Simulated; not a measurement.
**The substitutional impurity In_Li in LiF (Fm-3m) at charge −1**

Wanted: the geometry of In_Li at charge −1 in LiF (Fm-3m), and the states that it brings. We take a cell of 54 host atoms with 1 Li taken out and 1 In put in.

Program: an electronic-structure code. Level of theory: plane-wave PAW DFT, PBEsol; relaxation and single points of a defect supercell at fixed charge in a uniform background. Results are calculated unless marked as measured.

## (1) Set-up

The cell holds 54 atoms: 26 Li, 27 F and 1 In. Its edges and angles: a = 8.499 Å, b = 8.499 Å, c = 8.499 Å, α = 60.0°, β = 60.0°, γ = 60.0°. It derives from LiF (space group Fm-3m). Nearest the centre at fractional (0.667, 0.667, 0.333): In51 at 0.00 Å, F28 at 2.00 Å, F34 at 2.00 Å, F32 at 2.00 Å, F44 at 2.00 Å, F46 at 2.00 Å, F50 at 2.00 Å, Li13 at 2.83 Å. The cell carries charge −1.

As a file:

```xyz
54
Lattice="0.0000 6.0099 6.0099 6.0099 0.0000 6.0099 6.0099 6.0099 0.0000" Properties=species:S:1:pos:R:3 pbc="T T T"
Li    0.0000    0.0000    0.0000
F     2.0033    2.0033    2.0033
Li    2.0033    2.0033    0.0000
F     4.0066    4.0066    2.0033
Li    4.0066    4.0066    0.0000
F     6.0099    6.0099    2.0033
Li    2.0033    0.0000    2.0033
F     4.0066    2.0033    4.0066
Li    4.0066    2.0033    2.0033
F     6.0099    4.0066    4.0066
Li    6.0099    4.0066    2.0033
F     8.0132    6.0099    4.0066
Li    4.0066    0.0000    4.0066
F     6.0099    2.0033    6.0099
Li    6.0099    2.0033    4.0066
F     8.0132    4.0066    6.0099
Li    8.0132    4.0066    4.0066
F    10.0165    6.0099    6.0099
Li    0.0000    2.0033    2.0033
F     2.0033    4.0066    4.0066
Li    2.0033    4.0066    2.0033
F     4.0066    6.0099    4.0066
Li    4.0066    6.0099    2.0033
F     6.0099    8.0132    4.0066
Li    2.0033    2.0033    4.0066
F     4.0066    4.0066    6.0099
Li    4.0066    4.0066    4.0066
F     6.0099    6.0099    6.0099
Li    6.0099    6.0099    4.0066
F     8.0132    8.0132    6.0099
Li    4.0066    2.0033    6.0099
F     6.0099    4.0066    8.0132
Li    6.0099    4.0066    6.0099
F     8.0132    6.0099    8.0132
Li    8.0132    6.0099    6.0099
F    10.0165    8.0132    8.0132
Li    0.0000    4.0066    4.0066
F     2.0033    6.0099    6.0099
Li    2.0033    6.0099    4.0066
F     4.0066    8.0132    6.0099
Li    4.0066    8.0132    4.0066
F     6.0099   10.0165    6.0099
Li    2.0033    4.0066    6.0099
F     4.0066    6.0099    8.0132
Li    4.0066    6.0099    6.0099
F     6.0099    8.0132    8.0132
Li    6.0099    8.0132    6.0099
F     8.0132   10.0165    8.0132
Li    4.0066    4.0066    8.0132
F     6.0099    6.0099   10.0165
In    6.0099    6.0099    8.0132
F     8.0132    8.0132   10.0165
Li    8.0132    8.0132    8.0132
F    10.0165   10.0165   10.0165
```

The host's dielectric constants go in as inputs: 2.09 for the electrons alone, 9.46 with the ions, from a response run on this crystal (DFPT, PBEsol) at that run's own cell.

The cell's shortest repeat is 8.5 Å.

The total moment is held at 1 μB.

## (2) Geometry, PBEsol

Random displacements of about 0.05 Å break the site symmetry at the start, so that the relaxation can reach a distorted minimum if there is one. Forces are taken at one point at (¼, ¼, ¼). The cell holds 1 electron more than the neutral one, with a uniform background that keeps it neutral on the whole. The electron count is odd, so at least one spin is unpaired; this run locks the moment at 1 μB.

qm1_M1.relax/input.yaml reads:

```yaml
crystal:
  lattice:
    - [0.0, 2.00329385, 2.00329385]
    - [2.00329385, 0.0, 2.00329385]
    - [2.00329385, 2.00329385, 0.0]
  atoms:
    - { symbol: Li, position: [0.0, 0.0, 0.0] }
    - { symbol: F, position: [0.5, 0.5, 0.5] }
  supercell: [3, 3, 3]
  defects: [{ substitution: { at: 50, symbol: In } }]
total_charge: -1
basis:
  ecutwfc: 420
  xc_grid: 2
hamiltonian:
  xc: pbesol
  pseudopotentials: { kind: paw, paw: { folder: soft_1 }, xc_functional: pbe }
kpoints:
  mp_grid: { grid: [1, 1, 1], shift: [0.25, 0.25, 0.25] }
magnetization:
  spin_polarized: true
  initial_magnetization: 1
  spin_locking: { lock_magnetization: hard }
scf:
  occupations: { method: fixed }
  max_iter: 100
output:
  forces: true
  charged_corrections: { epsilon: 2.09, static_epsilon: 9.46 }
relax:
  f_tol: 0.02
  max_steps: 80
  random_displacement: { amplitude: 0.05, seed: 7810 }
checkpoint:
  write: "../qm1_M1.relax.run"
  compress: false
  write_wavefunctions: true
  write_every: 100000
```

Launch:

```console
dft run input.yaml --threads 4 --pin off --max-ram 7536MiB --backend cpu --events-out ev --progress --plain --runs-dir out
```

Numbers of over 12 decimals in the logs are rounded to 6 here.

Output:

```text
[... repeated set-up lines and file paths are left out, and long positions are rounded to six places ...]
Engine: dft, aarch64-unknown-linux-gnu
Pseudopotentials: kind: paw
Pseudopotential: Li, paw, valence charge 3, recommended cutoff 420 eV (normal), soft_1/Li.paw
Pseudopotential: F, paw, valence charge 7, recommended cutoff 420 eV (normal), soft_1/F.paw
Pseudopotential: In, paw, valence charge 13, recommended cutoff 420 eV (normal), soft_1/In.paw
Functional definition: PBEsol
  exchange = pbesol_x
  correlation = pbesol_c
Crystal: 54 atoms, lattice volume = 434.138 Å³
Basis set: ecut = 420 eV, 8441 PW (Γ), exchange–correlation on 120×120×120 points (8 copies of the dense FFT grid, shifted against one another)
Bands: 195, of which v1, the nominal top of the filled ones, is band 141 counted from 1 (140 counted from 0)
Symmetry: 1 space group operations
k-points: 1
Non-local potential: Li, projectors of the file, l = 0: 3, l = 1: 2, l = 2: 1
Non-local potential: F, projectors of the file, l = 0: 2, l = 1: 2, l = 2: 1
Non-local potential: In, projectors of the file, l = 0: 2, l = 1: 2, l = 2: 2, l = 3: 1
PAW form: soft (Blöchl's): semilocal exchange-correlation on the pseudo side does not see the compensation charge
PAW frozen core: F, regenerated for the run's functional, and the local potential with it (the file was generated under x = pbe(κ = 0.804, μ = 0.219515), c = pbe(β = 0.066725))
PAW frozen core: In, regenerated for the run's functional, and the local potential with it (the file was generated under x = pbe(κ = 0.804, μ = 0.219515), c = pbe(β = 0.066725))
PAW one-centre angular grid: Li, 110 points (default); XC on 64 Gauss nodes
PAW one-centre angular grid: F, 110 points (default); XC on 64 Gauss nodes
PAW one-centre angular grid: In, 590 points (default); XC on 64 Gauss nodes
Initial density: superposition of atomic densities (chi_scale 0.1, normalization cell, long waves kept (reshape's long-wave potential 0.49 eV rms))
Starting moments: Σ|m| = 1 μB on 54 of 54 sites
Initial wavefunctions: pseudopotential atomic-orbital guess
Functional: x = pbesol(κ = 0.804, μ = 0.123457), c = pbesol(β = 0.046)
SCF iter   1: F=—  HF=-32482.360261 eV  |F-HF|=—  |Δ(HF+E_count)|=         —  Δρ=4.26e-2 (↑4.20e-2 ↓4.26e-2)  dr2=2.96e1  dr2_m=6.36e-2  M=1.000 μB ∫|m|=1.008 μB  β_m=0.30  ethr=3.10e-3  ⟨swp⟩=5.0  Hψ=1244  notcnv=0  defer=98
preconditioner: auto → Resta (q_TF=auto, 2.537 Å⁻¹)  ε∞=3.4  [insulator: Δε(μ)=0.314 eV  Ē_g=14.853 eV  n_scr=112 (ndim 8)  ℏωp=22.9 eV  f_vac=0.000  ε∞_Penn≈3.4]
spin=Collinear: Resta preconditioning applied to the charge; magnetization (m = ρ↑ − ρ↓) channel mixes plain (no charge-response kernel on spin).
SCF iter   2: F=—  HF=-32477.327925 eV  |F-HF|=—  |Δ(HF+E_count)|=    5.03e0  Δρ=2.46e-2 (↑2.30e-2 ↓2.46e-2)  dr2=9.64e0  dr2_m=1.80e-2  M=1.000 μB ∫|m|=1.007 μB  β_m=0.47  ethr=3.10e-3  ⟨swp⟩=3.0  Hψ=594  notcnv=0  defer=100
SCF iter   3: F=—  HF=-32476.394047 eV  |F-HF|=—  |Δ(HF+E_count)|=   9.34e-1  Δρ=8.61e-3 (↑7.83e-3 ↓8.61e-3)  dr2=7.98e-1  dr2_m=5.23e-3  M=1.000 μB ∫|m|=1.020 μB  β_m=0.59  ethr=3.10e-3  ⟨swp⟩=2.0  Hψ=594  notcnv=0  defer=96
SCF iter   4: F=—  HF=-32476.400859 eV  |F-HF|=—  |Δ(HF+E_count)|=   6.81e-3  Δρ=2.25e-3 (↑2.11e-3 ↓2.25e-3)  dr2=6.66e-2  dr2_m=5.86e-4  M=1.000 μB ∫|m|=1.031 μB  β_m=0.67  ethr=2.84e-4  ⟨swp⟩=2.0  Hψ=522  notcnv=0  defer=104
SCF iter   5: F=—  HF=-32476.408228 eV  |F-HF|=—  |Δ(HF+E_count)|=   7.37e-3  Δρ=6.27e-4 (↑5.71e-4 ↓6.27e-4)  dr2=3.87e-3  dr2_m=7.71e-5  M=1.000 μB ∫|m|=1.036 μB  β_m=0.79  ethr=2.37e-5  ⟨swp⟩=2.5  Hψ=472  notcnv=0  defer=105
SCF iter   6: F=—  HF=-32476.411539 eV  |F-HF|=—  |Δ(HF+E_count)|=   3.31e-3  Δρ=4.23e-4 (↑4.23e-4 ↓3.63e-4)  dr2=1.43e-3  dr2_m=9.84e-6  M=1.000 μB ∫|m|=1.037 μB  β_m=0.69  ethr=1.38e-6  ⟨swp⟩=2.0  Hψ=574  notcnv=0  defer=105
SCF iter   7: F=—  HF=-32476.411349 eV  |F-HF|=—  |Δ(HF+E_count)|=   1.90e-4  Δρ=4.61e-5 (↑4.54e-5 ↓4.61e-5)  dr2=1.99e-5  dr2_m=1.27e-6  M=1.000 μB ∫|m|=1.037 μB  β_m=0.83  ethr=5.07e-7  ⟨swp⟩=2.0  Hψ=523  notcnv=0  defer=105
SCF iter   8: F=—  HF=-32476.411376 eV  |F-HF|=—  |Δ(HF+E_count)|=   2.67e-5  Δρ=1.50e-5 (↑1.50e-5 ↓1.27e-5)  dr2=2.60e-6  dr2_m=1.18e-7  M=1.000 μB ∫|m|=1.038 μB  β_m=0.85  ethr=3.56e-9  ⟨swp⟩=3.5  Hψ=903  notcnv=0
SCF iter   9: F=-32476.411376 eV  HF=-32476.411377 eV  |F-HF|=6.06e-7  |Δ(HF+E_count)|=   7.15e-7  Δρ=8.54e-6 (↑8.54e-6 ↓8.47e-6)  dr2=8.35e-7  dr2_m=1.28e-8  M=1.000 μB ∫|m|=1.038 μB  ethr=9.26e-10  ⟨swp⟩=3.0  Hψ=848  notcnv=0
SCF 1 converged in 9 iterations: F = -32476.411376 eV  dr2 = 8.35e-7
  greatest PAW one-centre occupation: 1.000 electrons in one spin orbital (limit 2), on the Li atom at site 0 (counted from 0), in its partial waves of l = 0
relax step   1: F+E_penalty+E_count = -32476.41137619 eV  Δ(F+E_penalty+E_count) = +0.000e0 eV  max|allowed force component| = 5.943e0 eV/Å  Δτ_max = 0.0000 Å  (9 SCF iters, dr2 threshold 1.00e-5 eV, accepted)
[... the SCF cycles and remarks between the steps are left out from here to the last step ...]
relax step   2: F+E_penalty+E_count = -32480.84116392 eV  Δ(F+E_penalty+E_count) = -4.430e0 eV  max|allowed force component| = 3.108e0 eV/Å  Δτ_max = 0.1892 Å  (7 SCF iters, dr2 threshold 1.00e-4 eV, accepted)
relax step   3: F+E_penalty+E_count = -32482.83552059 eV  Δ(F+E_penalty+E_count) = -1.994e0 eV  max|allowed force component| = 1.588e0 eV/Å  Δτ_max = 0.2000 Å  (6 SCF iters, dr2 threshold 1.00e-4 eV, accepted)
relax step   4: F+E_penalty+E_count = -32483.01426609 eV  Δ(F+E_penalty+E_count) = -1.787e-1 eV  max|allowed force component| = 9.451e-1 eV/Å  Δτ_max = 0.1823 Å  (6 SCF iters, dr2 threshold 1.00e-4 eV, accepted)
relax step   5: F+E_penalty+E_count = -32483.05574427 eV  Δ(F+E_penalty+E_count) = -4.148e-2 eV  max|allowed force component| = 3.366e-1 eV/Å  Δτ_max = 0.2000 Å  (6 SCF iters, dr2 threshold 1.00e-4 eV, accepted)
relax step   6: F+E_penalty+E_count = -32483.21695030 eV  Δ(F+E_penalty+E_count) = -1.612e-1 eV  max|allowed force component| = 1.919e-1 eV/Å  Δτ_max = 0.2000 Å  (6 SCF iters, dr2 threshold 1.44e-5 eV, accepted)
relax step   7: F+E_penalty+E_count = -32483.25084392 eV  Δ(F+E_penalty+E_count) = -3.389e-2 eV  max|allowed force component| = 3.878e-2 eV/Å  Δτ_max = 0.0575 Å  (6 SCF iters, dr2 threshold 4.67e-6 eV, accepted)
relax step   8: F+E_penalty+E_count = -32483.25259204 eV  Δ(F+E_penalty+E_count) = -1.748e-3 eV  max|allowed force component| = 2.380e-2 eV/Å  Δτ_max = 0.0068 Å  (6 SCF iters, accepted)
SCF iter   1: F=—  HF=-32483.252047 eV  |F-HF|=—  |Δ(HF+E_count)|=         —  Δρ=8.05e-4 (↑7.87e-4 ↓8.05e-4)  dr2=5.39e-3  dr2_m=9.35e-5  M=1.000 μB ∫|m|=1.045 μB  β_m=0.30  ethr=1.55e-5  ⟨swp⟩=5.0  Hψ=750  notcnv=0  defer=105
SCF iter   2: F=—  HF=-32483.252179 eV  |F-HF|=—  |Δ(HF+E_count)|=   1.31e-4  Δρ=5.57e-4 (↑5.44e-4 ↓5.57e-4)  dr2=2.33e-3  dr2_m=4.48e-5  M=1.000 μB ∫|m|=1.045 μB  β_m=0.58  ethr=1.92e-6  ⟨swp⟩=2.0  Hψ=585  notcnv=0  defer=105
SCF iter   3: F=—  HF=-32483.252678 eV  |F-HF|=—  |Δ(HF+E_count)|=   4.99e-4  Δρ=9.69e-5 (↑9.62e-5 ↓9.69e-5)  dr2=1.10e-4  dr2_m=1.22e-6  M=1.000 μB ∫|m|=1.045 μB  β_m=0.69  ethr=8.29e-7  ⟨swp⟩=2.0  Hψ=471  notcnv=0  defer=105
SCF iter   4: F=—  HF=-32483.252698 eV  |F-HF|=—  |Δ(HF+E_count)|=   2.03e-5  Δρ=4.25e-5 (↑4.25e-5 ↓4.20e-5)  dr2=1.99e-5  dr2_m=4.64e-8  M=1.000 μB ∫|m|=1.045 μB  β_m=0.64  ethr=3.91e-8  ⟨swp⟩=2.0  Hψ=479  notcnv=0  defer=98
SCF iter   5: F=—  HF=-32483.253274 eV  |F-HF|=—  |Δ(HF+E_count)|=   5.76e-4  Δρ=1.09e-5 (↑1.06e-5 ↓1.09e-5)  dr2=1.31e-6  dr2_m=2.64e-8  M=1.000 μB ∫|m|=1.045 μB  β_m=0.82  ethr=7.09e-9  ⟨swp⟩=2.0  Hψ=479  notcnv=0  defer=98
SCF iter   6: F=—  HF=-32483.253275 eV  |F-HF|=—  |Δ(HF+E_count)|=   7.99e-7  Δρ=4.19e-6 (↑4.15e-6 ↓4.19e-6)  dr2=1.88e-7  dr2_m=1.57e-9  M=1.000 μB ∫|m|=1.045 μB  β_m=0.77  ethr=4.67e-10  ⟨swp⟩=2.0  Hψ=569  notcnv=0  defer=98
iter 7 did not close the SCF: its close was put off for a magnetic moment that had not settled (scf_convergence_deferred on its scf_iter line)
SCF iter   7: F=-32483.253275 eV  HF=-32483.253275 eV  |F-HF|=2.09e-8  |Δ(HF+E_count)|=   6.12e-9  Δρ=1.90e-6 (↑1.90e-6 ↓1.85e-6)  dr2=3.59e-8  dr2_m=2.87e-10  M=1.000 μB ∫|m|=1.045 μB  β_m=0.69  ethr=3.56e-11  ⟨swp⟩=3.0  Hψ=857  notcnv=0
SCF iter   8: F=-32483.253275 eV  HF=-32483.253275 eV  |F-HF|=1.20e-10  |Δ(HF+E_count)|=   4.62e-9  Δρ=4.12e-7 (↑4.12e-7 ↓3.70e-7)  dr2=2.28e-9  dr2_m=3.99e-11  M=1.000 μB ∫|m|=1.045 μB  ethr=1.28e-11  ⟨swp⟩=1.0  Hψ=863  notcnv=0
SCF 9 converged in 8 iterations: F = -32483.253275 eV  dr2 = 2.28e-9
relax step   9: F+E_penalty+E_count = -32483.25327458 eV  Δ(F+E_penalty+E_count) = -6.825e-4 eV  max|allowed force component| = 1.262e-2 eV/Å  Δτ_max = 0.0207 Å  (8 SCF iters, accepted)
NSCF: frozen V_eff on 1 k-points
the band table was solved once a step of the walk had ended and its energy, with any forces and stress, was formed, with the checks that follow a solve (1844 applications of the Hamiltonian). They found nothing against the state; [...]
SCF converged after 8 iterations
Stability checked in part: among states of this total moment the steps that led to this state did not find it unstable. No probe was made; neither looks for a lower state of another moment (fixed_total_moment; see scf.lower_state_search)
Magnetization: 1.0000 μB (141.0000 up, 140.0000 down)
Absolute magnetization: 1.0468 μB (∫|ρ↑−ρ↓|, with the PAW one-centre terms)
Spin contamination: 0.0030 ħ² per cell (⟨S²⟩ above its minimum at these occupations)
Per-site moments (μB) at R_I (Å): [(0.000364832, 0.714428), (0.000245556, 0.807570), (0.000428078, 0.811235), [... 51 left out ...]
Free energy (F): -32483.253275 eV
Harris-Foulkes:  -32483.253275 eV  (|F-HF|=1.20e-10)
Internal energy: -32483.253275 eV  (E = F + TS)
E sigma→0 (E₀):  -32483.253275 eV
Fermi energy:    9.203116 (↑ 9.203116, ↓ 6.231022) eV
--- Per-component energies (eV) ---
  E_band       = -2955.255521
  E_kinetic    = 6059.415514
  E_local      = -18131.276094  (includes V_loc(G=0)·N_el)
  E_nonlocal   = 2194.885228
  E_hartree    = 6343.181808
  E_xc         = -2467.246579
  E_vxc        = -3094.013434  (∫ρ·V_xc dr)
  E_paw        = -10078.753720  (= ΣΔE_a)
  E_vpaw       = -2670.657416  (= ΣTr[D̂ρ^β])
  E_aug_tail   = 0.026409  (compensation charges beyond the density's cutoff)
  E_ewald      = -16404.867695
  E_core_change = 1.381855  (= ΣΔE_core)
  E_smearing   = -0.000000  (= −TS)
  E_closure    = -0.000000  (closes the sum)
  E_deformation_potential = -16.363557  (in the stress; not in F)
  Σ components = -32483.253275   (vs F -32483.253275, Δ=0.00e0)
--- Forces (eV/Å), atoms counted from 1 ---
  atom   1  Li    -0.00058617     0.00196101     0.00302292
  atom   2  F      0.00240785    -0.00085757    -0.00089324
  [... 25 atoms left out ...]
  atom  28  F      0.00224765    -0.00655233    -0.00462611
  [... 3 atoms left out ...]
  atom  32  F      0.00050216     0.00453751    -0.00394423
  [... 1 atom left out ...]
  atom  34  F     -0.00921817    -0.00149987     0.00942964
  atom  35  Li    -0.00407080     0.00207401     0.00417854
  [... 8 atoms left out ...]
  atom  44  F      0.01152988    -0.00521700    -0.00231537
  [... 1 atom left out ...]
  atom  46  F      0.00067047    -0.00634283     0.00733581
  atom  47  Li     0.00220794    -0.00986673     0.00538248
  [... 2 atoms left out ...]
  atom  50  F      0.00215272    -0.00196012     0.01034015
  atom  51  In    -0.00114150    -0.00329841    -0.00039848
  [... 1 atom left out ...]
  atom  53  Li    -0.00596699     0.00035844    -0.00452171
  [... 1 atom left out ...]
  max |Σ_I F_I| component: 1.41e-5 eV/Å
--- Charged-cell corrections in eV (Makov–Payne, q = -1.000 e, ε = 9.460) ---
  F (periodic)     = -32483.253275  (uncorrected; the corrections below are reported, never added to it)
  E_corr1          = +0.290309  (monopole, q²α_M/2εL)
  F Makov-Payne    = -32482.962965  (F + E_corr1; no measured alignment; for a localised charge, not one spread in a band: unchecked)
  no potential alignment in this run, which stands beside a crystal: run the host's input off dft write-host-input, and read the two finished runs by dft place-levels (neither reads a slab, a wire or a sheet, whose cell leaves a vacuum)
--- Band table (eV) ---
  k-point 0 ↑: bands = ["-38.7433", "-38.7415", "-38.6859", "-38.6683", [... 187 left out ...] "19.2823", "19.4554", "19.5333", "19.5401"]
  k-point 0 ↓: bands = ["-38.7427", "-38.7409", "-38.6639", "-38.6442", [... 187 left out ...] "19.3416", "19.4697", "19.6803", "19.6899"]
--- Relaxed structure (9 steps of the walk, 9 accepted, 0 SCFs on fresh bases) ---
  F+E_penalty+E_count = -32483.25327458 eV   max|allowed force component| = 1.262e-2 eV/Å
  atoms:
    - { symbol: Li, position: [0.006088, 0.007034, -0.007366] }
    - { symbol: F, position: [0.164991, 0.164861, 0.167306] }
    [... 25 atoms left out ...]
    - { symbol: F, position: [0.468905, 0.468640, 0.554533] }
    [... 3 atoms left out ...]
    - { symbol: F, position: [0.468056, 0.886642, 0.136267] }
    [... 1 atom left out ...]
    - { symbol: F, position: [0.443732, 0.863464, 0.531836] }
    - { symbol: Li, position: [0.323970, 0.665982, 0.675563] }
    [... 8 atoms left out ...]
    - { symbol: F, position: [0.887157, 0.468000, 0.136599] }
    [... 1 atom left out ...]
    - { symbol: F, position: [0.863524, 0.443716, 0.530927] }
    - { symbol: Li, position: [0.666022, 0.323940, 0.675686] }
    [... 2 atoms left out ...]
    - { symbol: F, position: [0.863822, 0.862986, 0.112636] }
    - { symbol: In, position: [0.666344, 0.666363, 0.334373] }
    [... 1 atom left out ...]
    - { symbol: Li, position: [0.665684, 0.667700, 0.667902] }
    [... 1 atom left out ...]
```

The job ended after 67 s (4 threads of Arm Neoverse V1, shared host; peak memory 1.3 GiB; 4.3 min of CPU time).

Relaxation path:

```csv
step,energy less that of the first step (eV),largest force component (eV/Å)
1,0.0000,5.9425
2,-4.4298,3.1083
3,-6.4241,1.5883
4,-6.6029,0.9451
5,-6.6444,0.3366
6,-6.8056,0.1919
7,-6.8395,0.0388
8,-6.8412,0.0238
9,-6.8419,0.0126
```

The atoms that moved most (Å, from the sites as typed, ahead of the random displacement, the mean shift of all atoms taken out):

```csv
atom,dx,dy,dz,length
F46,-0.152,0.371,-0.150,0.428
F34,0.373,-0.143,-0.150,0.427
F44,-0.372,0.146,0.138,0.423
F50,-0.146,-0.138,0.369,0.420
F28,0.140,0.144,-0.368,0.419
F32,0.138,-0.371,0.136,0.419
Li23,0.089,-0.003,-0.001,0.089
Li19,0.002,-0.089,0.002,0.089
```

The largest force component ends at 0.0126 eV/Å, within the tolerance of 0.02 eV/Å. The energy fell by 6.84 eV, counted from the randomly displaced start.

Neighbours of In51 at the end:

```csv
atom,distance (Å)
F46,2.376
F50,2.378
F34,2.381
F28,2.383
F44,2.389
F32,2.390
Li53,2.838
Li15,2.839
Li39,2.839
Li45,2.845
Li33,2.846
Li49,2.848
```

(Part 1 of 2 ends here.)

[Logs are printed without paths, hosts, clocks, repeated set-up lines and the standing remarks that a program may print on its own settings, such as how far it seeks lower states.]

[Hosts, paths, dates, database ids (printed as entryN), source tags and the programs' standing remarks are cut or masked in the printed files.]

[A defect's name tells the site on which it was built; relaxed atoms can leave that site.]

[For some hosts the program warned that the k-mesh of the response run may be too coarse for force constants and the static dielectric constant; such warnings are not shown here.]
